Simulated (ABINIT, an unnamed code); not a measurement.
Sr2H3I (P-3m1), treated twice.

Symmetry: P-3m1, No. 164, trigonal system. Conventional cell: a = 4.243 Å, b = 4.243 Å, c = 7.683 Å, α = 90.00°, β = 90.00°, γ = 120.00°. Nearest to Sr lie 7 H at 2.47 to 2.81 Å and 3 I at 3.48 Å. Nearest to H lie 6 H at 2.68 Å and 6 Sr at 2.81 Å. Nearest to H lie 4 Sr at 2.47 Å. Nearest to I lie 6 Sr at 3.48 Å. Farther neighbours and most contacts between anions are not listed.

```
Sr H I
1.0
     4.24273    0.00000    0.00000
    -2.12136    3.67431    0.00000
     0.00000    0.00000    7.68275
Sr H I
2 3 1
Direct
  0.66667 0.33333 0.67866
  0.33333 0.66667 0.32134
  0.00000 0.00000 0.50000
  0.66667 0.33333 0.35725
  0.33333 0.66667 0.64275
  0.00000 0.00000 0.00000
```

The cell and positions are those that the Materials Project relaxed with its own functionals (PBE, PBE+U or r2SCAN), kept fixed. Spin-orbit coupling is left out unless a run names it.

The first (ABINIT, G0W0 on LDA, norm-conserving files, 3×3×2 mesh, 230 bands, screening to 176.9 eV, Godby-Needs plasmon pole) moved the gap on the mesh from 1.87 eV to 3.66 eV.

What gap does the second give (ABINIT, G0W0 on LDA, norm-conserving files, 3×3×2 mesh, 230 bands, screening to 176.9 eV, contour deformation)?

3.59 eV, that is −0.08 eV from the first. These two treatments agree here; that need not hold for other pole counts or grids.

In the G0W0 run levels were corrected at 3 k points alone, so a gap called «on the mesh» is the least over those, and an edge elsewhere would be missed.

A denser mesh or path gives a starting gap of 1.75 eV: the GW mesh misses a band edge, so its gaps are not the fundamental one.

Wall times in the study that this comes from, which may hold more runs than are used here (ABINIT, LDA, Sr2H3I, 6 atoms, cutoff 31 Ha), all on 4 MPI ranks of Arm Neoverse V1, shared host:

| run | k-mesh | bands | screening cutoff | frequencies | wall time |
| --- | --- | --- | --- | --- | --- |
| SCF | 6×6×4 | – | – | – | 43 s |
| states at fixed density | 3×3×2 | 597 | – | – | 12 min |
| screening | 3×3×2 | 230 | 6.5 Ha | plasmon pole | 96 s |
| G0W0 self-energy | 3×3×2 | 230 | 6.5 Ha | plasmon pole | 2 min |
| screening | 3×3×2 | 230 | 6.5 Ha | – | 3.6 min |
| G0W0 self-energy | 3×3×2 | 230 | 6.5 Ha | contour deformation | 65 s |

Each time is that of one step. Some steps read the files of earlier runs, which need not all be listed here.

[Paths, hosts, dates, memory and timing lines, banners, echoed tables and standing remarks are left out of the program output.]

[Logs are printed without paths, hosts, clocks, repeated set-up lines and the standing remarks that a program may print on its own settings, such as how far it seeks lower states.]

[Runs of the session that timed out or met a known fault of the program may be left out.]

[Hosts, paths, dates, database ids (printed as entryN), source tags and the programs' standing remarks are cut or masked in the printed files.]

[G0W0 gaps are taken among the corrected bands and points alone; a level outside them can change the order at an edge.]

[Where the unnamed code stands beside ABINIT at settings called matched, ABINIT's density can come from a denser mesh and the files from another edition; pairs whose starting gaps differed by over 0.03 eV were left out, so agreement reads better than it is.]
